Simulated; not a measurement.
Computed results, one entry a study.

```json
{"subject": "Lattice dynamics of Ba2H3I (P-3m1)", "lattice_ang": [[4.4292, 0.0, -0.0], [-2.2146, 3.8358, 0.0], [-0.0, 0.0, 7.9149]], "atoms": [["Ba", 0.6667, 0.3333, 0.6855], ["Ba", 0.3333, 0.6667, 0.3145], ["H", 0.6667, 0.3333, 0.3562], ["H", 0.3333, 0.6667, 0.6438], ["H", 1.0, 0.0, 0.5], ["I", 1.0, 1.0, 0.0]], "method": "DFT PBEsol, scalar-relativistic, plane waves, PseudoDojo norm-conserving pseudopotentials", "program": "unnamed code", "settings_of_one_run": "cutoff 979.61 eV, 6×6×4 k-mesh, fixed occupations", "cost": "4 runs, 65 min in all on 4 threads of Arm Neoverse N1, shared host (the runs of this entry)", "notes": "The program’s warnings: metallic iterate. Spin-orbit coupling is left out, which can matter for the heavy elements here. These are harmonic frequencies at zero temperature: anharmonic shifts, linewidths and thermal expansion are left out.", "results": {"space_group_after_relaxation_within_0p01_a": "P-3m1", "volume_per_atom": "22.4 Å³", "gap_on_the_k_mesh": "2.03 eV", "highest_optical_mode_at_the_zone_centre_no_lo_to_term": "869 cm⁻¹", "lowest_optical_zone_centre_mode": "68.3 cm⁻¹", "imaginary_modes_at_gamma_the_only_wavevector_solved": "none"}}
```

[Logs are printed without paths, hosts, clocks, repeated set-up lines and the standing remarks that a program may print on its own settings, such as how far it seeks lower states.]

[Hosts, paths, dates, database ids (printed as entryN), source tags and the programs' standing remarks are cut or masked in the printed files.]
